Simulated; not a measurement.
## V_S (−1) in a 96-atom cell of GeS (Pnma)

Aim: the structure, spin and electronic states of V_S in GeS (Pnma) with charge −1. The model is a cell of 96 host atoms with 1 S taken out.

Calculated with an electronic-structure code; plane-wave PAW DFT, PBE and PBE0; relaxation and single points of a defect supercell at fixed charge in a uniform background.

Most raw output is cut from this account.

In doubt: a hybrid run on one k-point (steps 4, 5), which bears on gaps, levels and energies.

**1. The structure**

The cell holds 95 atoms: 48 Ge and 47 S. Cell: a = 21.586 Å, b = 13.046 Å, c = 13.379 Å, α = 90.0°, β = 90.0°, γ = 34.2°. It derives from GeS (space group Pnma). Nearest the centre at fractional (0.486, 0.375, 0.499): Ge24 at 2.46 Å, Ge70 at 2.46 Å, Ge20 at 2.46 Å, Ge39 at 3.40 Å, Ge86 at 3.40 Å, Ge68 at 3.43 Å, S16 at 3.57 Å, S62 at 3.57 Å. The cell carries charge −1.

Screening for the image-charge correction: ε∞ = (11.50, 12.07, 11.45), ε0 = (17.86, 22.88, 18.74), computed on the host (DFPT, PBEsol).

The cell's shortest repeat is 13.0 Å.

The run is spin-polarised, with the moment locked to 1 μB.

**2. Geometry, PBE**

Random displacements of about 0.03 Å break the site symmetry at the start, so that the relaxation can reach a distorted minimum if there is one. Forces are taken at the zone centre alone. The cell holds 1 electron more than the neutral one, with a uniform background that keeps it neutral on the whole. The electron count is odd, so at least one spin is unpaired; this run locks the moment at 1 μB.

File qm1_M1.relax/input.yaml:

```yaml
crystal:
  lattice:
    - [10.79301403, 0.0, 0.0]
    - [10.79301403, 7.32919825, 0.0]
    - [0.0, 0.0, 4.45974435]
  atoms:
    - { symbol: Ge, position: [0.248897, 0.625, 0.364721] }
    - { symbol: Ge, position: [0.748897, 0.125, 0.364721] }
    - { symbol: Ge, position: [0.251103, 0.875, 0.635279] }
    - { symbol: Ge, position: [0.751103, 0.375, 0.635279] }
    - { symbol: Ge, position: [0.251103, 0.375, 0.864721] }
    - { symbol: Ge, position: [0.751103, 0.875, 0.864721] }
    - { symbol: Ge, position: [0.248897, 0.125, 0.135279] }
    - { symbol: Ge, position: [0.748897, 0.625, 0.135279] }
    - { symbol: S, position: [0.028012, 0.625, 0.50287] }
    - { symbol: S, position: [0.528012, 0.125, 0.50287] }
    - { symbol: S, position: [0.471988, 0.875, 0.49713] }
    - { symbol: S, position: [0.971988, 0.375, 0.49713] }
    - { symbol: S, position: [0.471988, 0.375, 0.00287] }
    - { symbol: S, position: [0.971988, 0.875, 0.00287] }
    - { symbol: S, position: [0.028012, 0.125, 0.99713] }
    - { symbol: S, position: [0.528012, 0.625, 0.99713] }
  supercell: [2, 1, 3]
  defects: [{ vacancy: 27 }]
total_charge: -1
basis:
  ecutwfc: 420
  xc_grid: 2
hamiltonian:
  xc: pbe
kpoints:
  mp_grid: { grid: [1, 1, 1] }
magnetization:
  spin_polarized: true
  initial_magnetization: 1
  spin_locking: { lock_magnetization: hard }
scf:
  occupations: { method: fixed }
  max_iter: 100
output:
  forces: true
  charged_corrections:
    epsilon: [11.5, 12.07, 11.45]
    static_epsilon: [17.86, 22.88, 18.74]
    defect_position: [0.485085, 0.375, 0.495071]
relax:
  f_tol: 0.02
  max_steps: 60
  random_displacement: { amplitude: 0.03, seed: 2328 }
checkpoint:
  write: "../qm1_M1.relax.run"
  compress: false
  write_wavefunctions: true
  write_every: 100000
```

Run with:

```sh
dft run input.yaml --threads 32 --pin off --max-ram 131891MiB --backend cuda --events-out ev --progress --plain --runs-dir out
```

It took 12 s on 1 × NVIDIA GB200 with 32 threads of Arm Neoverse V2, shared host; peak memory 2.6 GiB.

Relaxation path:

```
step  energy less that of the first step (eV)  largest force component (eV/Å)
   1                                   0.0000                          0.3379
   2                                  -0.4056                          0.2585
   3                                  -0.6230                          0.4715
   4                                  -0.6934                          0.2279
   5                                  -0.7318                          0.1210
   6                                  -0.6670                          0.4241
   7                                  -0.7440                          0.0302
   8                                  -0.7454                          0.0396
   9                                  -0.7462                          0.0213
  10                                  -0.7466                          0.0030
```

Relaxation step 6 was tried and not accepted.

The atoms that moved most (Å, from the sites as typed, ahead of the random displacement):

| atom | dx | dy | dz | length |
| --- | --- | --- | --- | --- |
| Ge70 | -0.211 | 0.268 | 0.428 | 0.547 |
| Ge20 | 0.361 | -0.044 | -0.366 | 0.516 |
| Ge24 | -0.176 | -0.204 | 0.306 | 0.407 |
| S31 | 0.069 | -0.092 | -0.131 | 0.175 |
| Ge86 | -0.044 | 0.011 | -0.098 | 0.108 |
| S78 | -0.005 | 0.053 | -0.089 | 0.104 |
| Ge68 | 0.050 | 0.000 | 0.069 | 0.085 |
| Ge34 | 0.051 | -0.012 | -0.067 | 0.085 |

The largest force component ends at 0.0030 eV/Å, within the tolerance of 0.02 eV/Å. The energy fell by 0.75 eV, counted from the randomly displaced start.

The atoms nearest to the centre after the run:

```
atom  distance (Å)
Ge70         1.966
Ge20         2.039
Ge24         2.091
Ge86         3.307
Ge39         3.326
 S31         3.395
 S78         3.486
Ge68         3.507
```

**3. Single point on the relaxed structure**

This run also reports how far each state near the gap is spread, and the spin density at the nuclei.

File qm1_M1.semi/input.yaml:

```yaml
crystal:
  checkpoint: "../qm1_M1.relax.run"
  host: checkpoint
total_charge: -1
basis:
  ecutwfc: 420
  xc_grid: 2
hamiltonian:
  xc: pbe
kpoints:
  mp_grid: { grid: [1, 1, 1] }
magnetization:
  spin_polarized: true
  initial_magnetization: 1
  spin_locking: { lock_magnetization: hard }
scf:
  occupations: { method: fixed }
  max_iter: 100
output:
  forces: true
  charged_corrections:
    epsilon: [11.5, 12.07, 11.45]
    static_epsilon: [17.86, 22.88, 18.74]
    defect_position: [0.485085, 0.375, 0.495071]
  eigenvalues: true
  eigenstates: { localisation: true }
  efg: {}
checkpoint:
  read: "../qm1_M1.relax.run"
  write: "../qm1_M1.semi.run"
  compress: false
  write_wavefunctions: false
  write_every: 100000
```

It took 5.2 s on 1 × NVIDIA GB200 with 32 threads; peak memory 2.9 GiB; 80 s of CPU time.

States next to the filling edge at the first k-point, on the run's own zero (eigenstates.tsv). The participation number counts the atoms that a state is spread over, of 95; bands count from 0.

| spin | band | energy (eV) | occupation | participation | largest share on | share |
| --- | --- | --- | --- | --- | --- | --- |
| down | 471 | 6.105 | 1.00 | 57.5 | Ge66 | 0.04 |
| down | 472 | 6.114 | 1.00 | 55.7 | S12 | 0.04 |
| down | 473 | 6.300 | 1.00 | 54.2 | S76 | 0.05 |
| down | 474 | 6.446 | 1.00 | 62.7 | S43 | 0.02 |
| down | 475 | 6.525 | 1.00 | 74.1 | S91 | 0.02 |
| down | 476 | 6.844 | 1.00 | 10.5 | Ge20 | 0.24 |
| down | 477 | 7.662 | 0.00 | 23.9 | Ge24 | 0.14 |
| down | 478 | 7.851 | 0.00 | 82.0 | Ge68 | 0.02 |
| down | 479 | 8.061 | 0.00 | 78.1 | Ge81 | 0.02 |
| down | 480 | 8.160 | 0.00 | 69.5 | Ge24 | 0.04 |
| down | 481 | 8.178 | 0.00 | 66.6 | Ge85 | 0.03 |
| up | 472 | 6.108 | 1.00 | 57.0 | S12 | 0.04 |
| up | 473 | 6.285 | 1.00 | 53.2 | S76 | 0.05 |
| up | 474 | 6.442 | 1.00 | 62.6 | S72 | 0.02 |
| up | 475 | 6.522 | 1.00 | 74.1 | S91 | 0.02 |
| up | 476 | 6.755 | 1.00 | 12.5 | Ge20 | 0.21 |
| up | 477 | 7.452 | 1.00 | 15.7 | Ge24 | 0.18 |
| up | 478 | 7.841 | 0.00 | 82.3 | Ge68 | 0.02 |
| up | 479 | 8.049 | 0.00 | 78.0 | Ge48 | 0.02 |
| up | 480 | 8.135 | 0.00 | 68.1 | Ge24 | 0.04 |
| up | 481 | 8.163 | 0.00 | 71.9 | Ge85 | 0.03 |
| up | 482 | 8.211 | 0.00 | 69.7 | Ge87 | 0.03 |

Under PBE at the zone centre alone, the highest filled state is spin up, spread over 16 of 95 atoms, and the lowest empty one, 0.21 eV above it, is spin down, spread over 24 of 95 atoms.

The largest moments in the atoms' spheres: Ge24 0.09, Ge70 0.06, S78 0.02, S31 0.02, Ge3 0.02, Ge20 0.02 μB.

Isotropic hyperfine couplings from the contact spin densities (Fermi contact term with core polarisation, no dipolar part), the largest:

| atom | isotope | distance from the centre (Å) | contact spin density (e/Å³) | A (MHz) |
| --- | --- | --- | --- | --- |
| S16 | 33S | 3.61 | 0.562 | 28.6 |
| S62 | 33S | 3.59 | 0.464 | 23.6 |
| S78 | 33S | 3.49 | 0.348 | 17.7 |
| Ge6 | 73Ge | 5.46 | 0.758 | -17.6 |
| S46 | 33S | 8.85 | 0.344 | 17.5 |
| S95 | 33S | 8.86 | 0.341 | 17.4 |
| S31 | 33S | 3.39 | 0.331 | 16.8 |
| Ge49 | 73Ge | 7.78 | 0.621 | -14.4 |
| Ge80 | 73Ge | 7.16 | 0.483 | -11.2 |
| Ge32 | 73Ge | 6.66 | 0.447 | -10.4 |

**4. Relaxing the atoms, PBE0**

A change of functional changes the forces, most of all where a carrier localises, so the structure is relaxed again under PBE0.

File qm1_M1.hrelax/input.yaml:

```yaml
crystal:
  checkpoint: "../qm1_M1.relax.run"
  host: checkpoint
total_charge: -1
basis:
  ecutwfc: 420
  xc_grid: 2
hamiltonian:
  xc: pbe0
kpoints:
  mp_grid: { grid: [1, 1, 1] }
magnetization:
  spin_polarized: true
  initial_magnetization: 1
  spin_locking: { lock_magnetization: hard }
scf:
  occupations: { method: fixed }
  max_iter: 100
output:
  forces: true
  charged_corrections:
    epsilon: [11.5, 12.07, 11.45]
    static_epsilon: [17.86, 22.88, 18.74]
    defect_position: [0.485085, 0.375, 0.495071]
relax:
  f_tol: 0.03
  max_steps: 40
  escape_saddle: false
checkpoint:
  read: "../qm1_M1.relax.run"
  write: "../qm1_M1.hrelax.run"
  compress: false
  write_wavefunctions: true
  write_every: 100000
```

The job ended after 4.6 min (1 × NVIDIA GB200 with 32 threads; peak memory 3.8 GiB).

Step by step:

```csv
step,energy less that of the first step (eV),largest force component (eV/Å)
1,0.0000,0.2760
2,-0.3257,0.3288
3,-0.3706,0.0861
4,-0.3830,0.2849
5,-0.4201,0.0878
6,-0.4490,0.2383
7,-0.4620,0.1392
8,-0.4887,0.1293
9,-0.5041,0.1197
10,-0.5371,0.2720
11,-0.5883,0.2581
12,-0.6146,0.3055
13,-0.6263,0.1926
14,-0.5203,0.3402
15,-0.6236,0.1516
16,-0.6347,0.0483
17,-0.6353,0.0319
18,-0.6363,0.0104
```

Relaxation steps 14, 15 were tried and not accepted.

The atoms that moved most (Å):

```csv
atom,dx,dy,dz,length
Ge70,-0.458,1.108,0.588,1.336
Ge20,-0.539,-0.063,0.427,0.691
Ge24,0.165,0.117,-0.561,0.596
S62,0.225,0.248,0.100,0.349
Ge50,0.181,0.140,0.203,0.306
S78,-0.146,-0.139,0.092,0.222
S27,-0.038,-0.138,-0.128,0.192
S16,0.054,0.042,-0.172,0.186
```

The largest force component ends at 0.0104 eV/Å, within the tolerance of 0.03 eV/Å. The energy fell by 0.64 eV.

The atoms nearest to the centre after the run:

```csv
atom,distance (Å)
Ge70,0.843
Ge24,2.572
Ge20,2.653
Ge86,3.235
S62,3.272
Ge39,3.306
S31,3.495
Ge68,3.497
S27,3.546
```

Among the atoms that came to bonding distance: Ge20–Ge70 2.55 Å (from 2.97); Ge24–Ge70 2.63 Å (from 3.20).

**5. Single point**

File qm1_M1.hyb/input.yaml:

```yaml
crystal:
  checkpoint: "../qm1_M1.hrelax.run"
  host: checkpoint
total_charge: -1
basis:
  ecutwfc: 420
  xc_grid: 2
hamiltonian:
  xc: pbe0
kpoints:
  mp_grid: { grid: [1, 1, 1] }
magnetization:
  spin_polarized: true
  initial_magnetization: 1
  spin_locking: { lock_magnetization: hard }
scf:
  occupations: { method: fixed }
  max_iter: 100
output:
  forces: true
  charged_corrections:
    epsilon: [11.5, 12.07, 11.45]
    static_epsilon: [17.86, 22.88, 18.74]
    defect_position: [0.485085, 0.375, 0.495071]
  eigenvalues: true
  eigenstates: { localisation: true }
  efg: {}
checkpoint:
  read: "../qm1_M1.hrelax.run"
  write: "../qm1_M1.hyb.run"
  compress: false
  write_wavefunctions: true
  write_every: 100000
```

Elapsed: 24 s, on 1 × NVIDIA GB200 with 32 threads; peak memory 3.8 GiB.

Under PBE0 at the zone centre alone, the highest filled state is spin up, spread over 7 of 95 atoms, and the lowest empty one, 1.75 eV above it, is spin down, spread over 7 of 95 atoms.

The largest moments in the atoms' spheres: Ge70 0.19, Ge20 0.06, Ge24 0.03, S74 0.02, S16 0.01, Ge3 0.01 μB.

Contact couplings A = (2/3) μ0 ge μB gN μN ρs / (2S h), for each element's most abundant magnetic isotope:

```
atom  isotope  distance from the centre (Å)  contact spin density (e/Å³)  A (MHz)
Ge70     73Ge                          0.84                         3.80    -88.2
Ge18     73Ge                          5.47                         1.10    -25.5
 S16      33S                          3.71                        0.362     18.4
 S74      33S                          3.77                        0.359     18.3
Ge17     73Ge                          5.45                        0.566    -13.1
```

From the caveats of place-levels on the PBE0 run of this state at the zone centre alone, each cut to its opening words:

- charge −1 (1 μB): its energy less the host's errs by more the larger the cell: their exchange is not summed between the same points
- charge −1 (1 μB): how wide its charge is, is not read beside other atoms or cores, and a band state would take no correction
- charge −1 (1 μB): its only k-point is the zone centre, where a defect's energies can be off by tenths of an eV or more
- charge −1 (1 μB): its sublattices stand up to 0.0882 Å off the host's, which by the two runs' forces adds about -0.36 eV to its energy against the host's, and moves the band [...]
- charge −1 (1 μB): its displacements don't fall off away from the defect: farther atoms stand 0.084 Å off the host's places
- charge −1 (1 μB): flagged: stability check not made

**6. Summary of results**

```json
{
  "charge": "−1",
  "total moment": "1.00 μB, locked in the input",
  "energy gained in the first finished relaxation of this state as set up": "0.75 eV, from the randomly displaced start",
  "largest displacement from the ideal sites (PBE0)": "1.85 Å, counted against the far atoms",
  "atoms nearest to the centre (PBE0)": "Ge 0.84, Ge 2.57, Ge 2.65, Ge 3.24, S 3.27, Ge 3.31 Å",
  "correction by place-levels, image charge and alignment (PBE0)": "0.18 eV",
  "highest filled state at the first k-point (PBE, zone centre alone)": "spin up, spread over 16 of 95 atoms",
  "lowest empty state at the first k-point (PBE, zone centre alone)": "0.21 eV above it, spin down, spread over 24 of 95 atoms",
  "largest moment in an atom's sphere (PBE, zone centre alone)": "0.09 μB on Ge24, 2.1 Å from the centre",
  "largest contact hyperfine coupling (PBE, zone centre alone)": "29 MHz (33S, S16)",
  "highest filled state at the first k-point (PBE0, zone centre alone)": "spin up, spread over 7 of 95 atoms",
  "lowest empty state at the first k-point (PBE0, zone centre alone)": "1.75 eV above it, spin down, spread over 7 of 95 atoms",
  "largest moment in an atom's sphere (PBE0, zone centre alone)": "0.19 μB on Ge70, 0.8 Å from the centre",
  "largest contact hyperfine coupling (PBE0, zone centre alone)": "-88 MHz (73Ge, Ge70)"
}
```

**Reading.** At charge −1 the cell relaxes by 0.75 eV from its start (a figure that depends in part on that start) in its first finished relaxation; after the last one (PBE0) atoms stand up to 1.85 Å from the ideal sites; at the first k-point (PBE, zone centre alone) the highest filled state is spread over 16 of 95 atoms and the lowest empty one lies 0.21 eV above it. place-levels (PBE0) holds charge −1 at 1 μB, and puts (0/−1) at 1.58 eV above the valence top, with a gap of 2.48 eV. The energy fell by 0.747 eV from the randomly displaced start; against the sites as typed, Ge70 ends farthest off, by 0.55 Å. Under PBE0, first to last step the energy falls by 0.636 eV; the largest move, 1.34 Å, is that of Ge70. What this leaves open (PBE0 results): sampling at the zone centre alone can move energies of charged and open-shell states by tenths of an eV or more in cells of this size.

[Logs are printed without paths, hosts, clocks, repeated set-up lines and the standing remarks that a program may print on its own settings, such as how far it seeks lower states.]

[Hosts, paths, dates, database ids (printed as entryN), source tags and the programs' standing remarks are cut or masked in the printed files.]

[A defect's name tells the site on which it was built; relaxed atoms can leave that site.]

[For some hosts the program warned that the k-mesh of the response run may be too coarse for force constants and the static dielectric constant; such warnings are not shown here.]
